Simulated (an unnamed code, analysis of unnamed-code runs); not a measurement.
# V_H (+1) in a 96-atom cell of MgH2 (P4_2/mnm), part 2 of 2

Aim: the structure, spin and electronic states of V_H in MgH2 (P4_2/mnm) with charge +1. The model is a cell of 96 host atoms with 1 H taken out.

unnamed code; plane-wave PAW DFT, PBEsol; relaxation and single points of a defect supercell at fixed charge in a uniform background.

So far: Set-up; Relaxation, PBEsol.

### 3. Single point

Level of this step: plane-wave PAW DFT, PBEsol; single point of a charged defect supercell on the structure relaxed with PBEsol (unnamed code).

This run also reports how far each state near the gap is spread.

The input, qp1.point/input.yaml:

```yaml
crystal:
  checkpoint: "../qp1.relax_smeared.run"
  host: checkpoint
total_charge: 1
basis:
  ecutwfc: 420
  xc_grid: 2
hamiltonian:
  xc: pbesol
kpoints:
  mp_grid: { grid: [1, 1, 1] }
scf:
  occupations: { method: fermi_dirac, width: 0.01 }
  max_iter: 80
output:
  forces: true
  eigenvalues: true
  charged_corrections:
    epsilon: [4.16, 4.16, 4.21]
    static_epsilon: [11.89, 11.89, 8.5]
    defect_position: [0.472772, 0.277228, 0.625]
  eigenstates: { localisation: true }
  populations: true
  band_densities: [{ bands: [v1, v1] }, { bands: [c1, c1] }]
  write_density: true
  write_potential: true
  volumetric_format: npy
  elf: true
checkpoint:
  read: "../qp1.relax_smeared.run"
  write: "../qp1.point.run"
  compress: false
  write_wavefunctions: false
  write_every: 100000
```

Started as:

```bash
$ dft run input.yaml --threads 4 --pin off --max-ram 7536MiB --backend cpu --events-out ev --progress --plain --runs-dir out
```

Numbers of over 12 decimals in the logs are rounded to 6 here.

Log:

```text
[...]
crystal.checkpoint: the structure is that of <dir>, a `relax` run, at its step 5: its result, under pbesol at a charge of 1 e; 95 atoms read, 0 with a starting moment; crystal.structure_sha256 for this input is
[...]
Crystal: 95 atoms, lattice volume = 964.652 Å³
Basis set: ecut = 420 eV, 18765 PW (Γ), exchange–correlation on 150×150×180 points (8 copies of the dense FFT grid, shifted against one another)
Bands: 286, of which v1, the nominal top of the filled ones, is band 191 counted from 1 (190 counted from 0)
Symmetry: 1 space group operations
[...]
k-points: 1
[...]
SCF iter   1: F=—  HF=-62192.306392 eV  |F-HF|=—  |Δ(HF+E_count)|=         —  Δρ=8.88e-7  dr2=8.95e-9  ethr=7.41e-12  ⟨swp⟩=4.0  Hψ=665  notcnv=0
[...]
SCF iter   2: F=-62192.306392 eV  HF=-62192.306392 eV  |F-HF|=2.61e-9  |Δ(HF+E_count)|=   3.27e-9  Δρ=5.37e-7  dr2=3.80e-9  ethr=2.34e-12  ⟨swp⟩=6.0  Hψ=1116  notcnv=0
SCF 1 converged in 2 iterations: F = -62192.306392 eV  dr2 = 3.80e-9
[...]
SCF converged after 2 iterations
Free energy (F): -62192.306392 eV
[...]
Internal energy: -62192.306392 eV  (E = F + TS)
E sigma→0 (E₀):  -62192.306392 eV
Fermi energy:    3.559253 eV
[...]
--- Forces (eV/Å), atoms counted from 1 ---
  atom   1  Mg     0.00157752    -0.00105965    -0.00105176
  atom   2  Mg     0.00150768     0.00158252    -0.00079623
  [... 13 atoms left out ...]
  atom  16  Mg     0.00354720    -0.00221434    -0.00382020
  [... 4 atoms left out ...]
  atom  21  H      0.00219095    -0.00048324    -0.00062203
  [... 1 atom left out ...]
  atom  23  H     -0.00321007     0.00436543     0.00029098
  [... 33 atoms left out ...]
  atom  57  H     -0.00090474    -0.00072277    -0.00081802
  [... 2 atoms left out ...]
  atom  60  Mg     0.00245032    -0.00247144    -0.00118787
  [... 3 atoms left out ...]
  atom  64  H      0.00123043     0.00064625     0.00014548
  atom  65  H      0.00052752     0.00115742     0.00016420
  [... 2 atoms left out ...]
  atom  68  H     -0.00225141    -0.00196875    -0.00072026
  [... 7 atoms left out ...]
  atom  76  H      0.00001176    -0.00137381     0.00088469
  [... 9 atoms left out ...]
  atom  86  Mg     0.00240090    -0.00350361     0.00330810
  [... 9 atoms left out ...]
  max |Σ_I F_I| component: 3.58e-5 eV/Å
[...]
F Makov-Payne    = n/a  (the rows are of the electrons' constant alone; dft place-levels tells what screens the charge)
[...]
--- Band table (eV) ---
[...]
--- Löwdin populations: 95 sites ---
  site symbol       q [e]
     0     Mg      8.5678
     1     Mg      8.5682
  [... 13 atoms left out ...]
    15     Mg      8.5857
  [... 4 atoms left out ...]
    20      H      1.6621
  [... 1 atom left out ...]
    22      H      1.6488
  [... 33 atoms left out ...]
    56      H      1.6661
  [... 2 atoms left out ...]
    59     Mg      8.5798
  [... 3 atoms left out ...]
    63      H      1.6661
    64      H      1.6660
  [... 2 atoms left out ...]
    67      H      1.6660
  [... 7 atoms left out ...]
    75      H      1.6622
  [... 9 atoms left out ...]
    85     Mg      8.5856
  [... 9 atoms left out ...]
  spilling = 0.006924 (of n_electrons = 382.000000)
--- Band densities, each state counted as filled ---
  window                                       electrons  max residual (eV)  cut levels
  bands: [v1, v1]                               2.000000             3.1e-9           0
  bands: [c1, c1]                               2.000000             4.4e-5           0
```

The job ended after 2.6 s (4 threads of Intel Xeon 6975P-C (Granite Rapids), shared host; peak memory 1.3 GiB).

From eigenstates.tsv, first k-point; energies on the run's zero. The participation number counts the atoms that a state is spread over, of 95; bands count from 0.

```csv
spin,band,energy (eV),occupation,participation,largest share on,share
both,185,1.701,2.00,33.8,H58,0.04
both,186,1.704,2.00,33.7,H35,0.04
both,187,1.718,2.00,24.8,H42,0.06
both,188,1.733,2.00,28.0,H19,0.06
both,189,1.858,2.00,37.6,H58,0.04
both,190,1.928,2.00,39.3,H28,0.03
both,191,5.191,0.00,22.2,Mg16,0.10
both,192,5.670,0.00,71.9,Mg16,0.03
both,193,5.710,0.00,70.1,Mg60,0.03
both,194,5.878,0.00,79.2,H91,0.02
both,195,5.889,0.00,85.5,H12,0.01
```

Under PBEsol at the zone centre alone, the highest filled state is spread over 39 of 95 atoms, and the lowest empty one, 3.26 eV above it, is spread over 22 of 95 atoms.

Löwdin populations of the atoms near the centre, and their excess over far atoms of the same element, which can also hold differences between inequivalent host sites (the log counts sites from 0):

```csv
atom,distance from the centre (Å),electrons,excess
Mg60,2.19,8.580,0.017
Mg86,2.22,8.586,0.023
Mg16,2.22,8.586,0.023
H23,2.39,1.649,-0.022
H68,2.62,1.666,-0.005
H65,2.62,1.666,-0.005
H57,2.62,1.666,-0.005
H64,2.62,1.666,-0.005
```

Smooth density of the highest filled band in the ab plane at fractional z = 0.625, through the centre, with atoms of Mg and H within 0.45 Å of it.

Ten steps, logarithmic in the rise over the least value, from '_' (0.00 × 1e-2 Å⁻³) to '@' (4.76 × 1e-2 Å⁻³), each cell a mean:
```
%%%%**==::____________..::==**####**==::____________..::==**
++++==--..______________..::--======::..______________..::==
::::::..____....____________..::::..______....____________..
________..::----::..__________________..------::..__________
______..--++****++--..______________..--++****++==::________
______..==**%%%%##++--..____________::==**%%@@##++--..______
______..--**%%@@%%**==::____________..--**%%@@%%**==::______
________::==**####++--..______________::==**####++--..______
::..______::--====--::____..::::..______::--====--..____..::
++==--..______......____::==++++==--::______......____::--++
%%##++--..____________..--++##%%##++--______________..--++##
@@@@##==::____________..==**%%@@@@**==..____________..--++##
%%%%**==::____________..--++##%%%%**==::____________..::==**
++++++--..______________..--==++++==--..______________..::==
::::::..____....____________::::::::____........__________..
________..--------..__________________::--====--..__________
______..--++****++==::______________::==**##**++--..________
______..==**%%@@%%**--..____________::++##@@@@##++--..______
______..--**%%@@@@**==::____________..==##@@@@%%++--..______
________::==**####++--..______________::++**##**++::..______
::..____..::----==--..__..::----::______::--====--..____..::
++==--..______....____..--++****++--::____........____::==++
%%##++--..____________::==**%%@@%%**==..____________..--++##
@@@@**==..____________::==**%%@@@@##==::____________..--**%%
```
Columns run along a (10.8 Å), rows up along b (10.8 Å). Atoms in or near the plane, at fractional coordinates: Mg at (0.12, 0.12), H at (0.26, 0.25), H at (0.00, 0.00), H at (0.28, 0.47), Mg at (0.12, 0.63), H at (0.26, 0.75), H at (0.47, 0.78), H at (0.00, 0.49), H at (0.28, 0.97), Mg at (0.65, 0.10), H at (0.74, 0.25), H at (0.97, 0.28), H at (0.50, 0.01), H at (0.78, 0.47) and more.

Smooth density of the lowest empty band in the ab plane at fractional z = 0.625, through the centre, with atoms of Mg and H within 0.45 Å of it.

Ten even steps from '_' (0.000 Å⁻³) to '@' (0.094 Å⁻³), each cell a mean:
```
______________________________..____________________________
____________________________________________________________
____________________________________________________________
____________________________________________________________
____________________________________________________________
____________________________________________________________
____________________________________________________________
____________________________________________________________
____________________________________________________________
____________......____________....__________________________
________....::::..____________......________________________
________..::------..__________......________________________
__________....::--..________________________________________
______________________::----::..____________________________
__________________..--++****++==::..________________________
__________________::==##@@@@%%**==::..______________________
__________________::++##@@@@@@%%++--..______________________
__________....____..--++##%%@@%%##++::..____..______________
__________......____..--++**######++--..____....____________
__________......______..::--==++++==::..____________________
__________________________..::::--::________________________
________________________________________..__________________
____________________________________________________________
______________________________..____________________________
```
Columns run along a (10.8 Å), rows up along b (10.8 Å). Atoms in or near the plane, at fractional coordinates: Mg at (0.12, 0.12), H at (0.26, 0.25), H at (0.00, 0.00), H at (0.28, 0.47), Mg at (0.12, 0.63), H at (0.26, 0.75), H at (0.47, 0.78), H at (0.00, 0.49), H at (0.28, 0.97), Mg at (0.65, 0.10), H at (0.74, 0.25), H at (0.97, 0.28), H at (0.50, 0.01), H at (0.78, 0.47) and more.

ELF in the ab plane at fractional z = 0.625, through the centre, with atoms of Mg and H within 0.45 Å of it. It is the smooth field of the valence electrons, not physical close to the nuclei.

Values in units of 1e-1, 13 rows by 16 columns, each cell a mean:
```
 8.7  7.7  1.6  7.6  9.9  9.3  2.0  3.2  7.9  6.6  1.3  7.2  9.9  9.5  2.5  3.8
 2.7  1.2  0.6  2.0  4.4  4.3  3.8  4.8  2.8  0.7  0.7  2.2  4.8  5.1  3.5  4.2
 9.1  2.6  4.5  8.5  5.3  1.1  7.3 10.0  9.3  2.5  5.0  8.8  5.6  1.1  6.9  9.9
 7.8  2.1  3.5  9.5  9.9  5.0  3.7  8.8  7.7  1.9  3.6  9.5  9.9  4.9  3.7  8.9
 1.4  3.2  3.1  3.1  6.5  3.3  0.6  2.1  1.4  3.2  3.1  2.9  6.0  2.9  0.6  2.1
 8.0  3.1  2.5  1.9  4.6  2.0  2.5  8.6  7.9  2.9  2.5  2.3  5.2  2.2  2.1  8.4
 9.9  8.7  1.8  7.6 10.0  8.6  2.6  8.3 10.0  8.2  1.7  8.4 10.0  8.6  2.0  7.3
 4.8  4.6  0.9  4.2  8.8  9.6  4.6  2.8  7.3  4.8  0.8  4.5  8.6  8.0  2.2  1.4
 6.0  1.1  2.3  4.9  3.2  3.2  2.4  0.6  0.6  0.8  4.0  5.2  2.2  1.5  6.4  8.7
 9.6  3.0  5.3  9.9  9.5  5.6  0.8  0.2  0.2  2.1  8.8  9.9  8.6  2.2  6.8  9.9
 3.7  2.2  2.4  6.6  9.4  6.4  0.8  1.1  0.7  1.1  2.9  6.9  9.1  3.6  1.5  5.1
 3.8  2.8  3.5  1.4  2.5  1.0  2.1  8.1  6.4  2.6  3.2  2.2  1.9  0.8  1.3  5.1
 9.9  5.8  1.3  5.6  9.2  5.8  2.9  9.4  9.9  5.9  1.8  3.2  8.1  5.7  2.7  9.3
```
Columns run along a (10.8 Å), rows up along b (10.8 Å). Atoms in or near the plane, at fractional coordinates: Mg at (0.12, 0.12), H at (0.26, 0.25), H at (0.00, 0.00), H at (0.28, 0.47), Mg at (0.12, 0.63), H at (0.26, 0.75), H at (0.47, 0.78), H at (0.00, 0.49), H at (0.28, 0.97), Mg at (0.65, 0.10), H at (0.74, 0.25), H at (0.97, 0.28), H at (0.50, 0.01), H at (0.78, 0.47) and more.

From the caveats of place-levels on the PBEsol run of this state at the zone centre alone, each cut to its opening words:

- charge +1: its only k-point is the zone centre, where a defect's energies can be off by tenths of an eV or more
- charge +1: its alignment with the host at atomic sites is doubtful: the mean over the far sites moves by +0.0749 eV from their farther parts to their nearer, more than [...]
- charge +1: its displacements don't fall off away from the defect: farther atoms stand 0.027 Å off the host's places

### 4. Summary of results

| Property | Result |
| --- | --- |
| charge | +1 |
| total moment | none, the run has no spin polarisation |
| energy gained in the first finished relaxation of this state as set up | 1.25 eV, from the randomly displaced start |
| largest displacement from the ideal sites | 0.28 Å |
| atoms nearest to the centre | Mg 2.19, Mg 2.22, Mg 2.22, H 2.39, H 2.62, H 2.62, H 2.62, H 2.62, H 2.66, H 2.67, H 2.67, H 2.67 Å |
| correction by place-levels, image charge and alignment (PBEsol) | 0.17 eV |
| highest filled state at the first k-point | spread over 39 of 95 atoms |
| lowest empty state at the first k-point | 3.26 eV above it, spread over 22 of 95 atoms |

What this shows: At charge +1 the cell relaxes by 1.25 eV from its start (a figure that depends in part on that start) in its first finished relaxation; after the last one (PBEsol) atoms stand up to 0.28 Å from the ideal sites; at the first k-point the highest filled state is spread over 39 of 95 atoms and the lowest empty one lies 3.26 eV above it. place-levels (PBEsol) holds charge +1 at 0 μB, and puts (+1/0) at 2.40 eV above the valence top, with a gap of 3.47 eV. The energy fell by 1.254 eV from the randomly displaced start; against the sites as typed, Mg86 ends farthest off, by 0.28 Å, once the mean shift is taken out. Against a neutral run at the same places, place-levels reads the difference in charge as narrow (1.29 Å where it is widest against the cell, wide from 1.51 Å); the carrier so read can be that of either run. What this leaves open: sampling at the zone centre alone can move energies of charged and open-shell states by tenths of an eV or more in cells of this size; PBEsol makes the gap too small and tends to spread out bound carriers.

[Logs are printed without paths, hosts, clocks, repeated set-up lines and the standing remarks that a program may print on its own settings, such as how far it seeks lower states.]

[Hosts, paths, dates, database ids (printed as entryN), source tags and the programs' standing remarks are cut or masked in the printed files.]

[A defect's name tells the site on which it was built; relaxed atoms can leave that site.]

[For some hosts the program warned that the k-mesh of the response run may be too coarse for force constants and the static dielectric constant; such warnings are not shown here.]
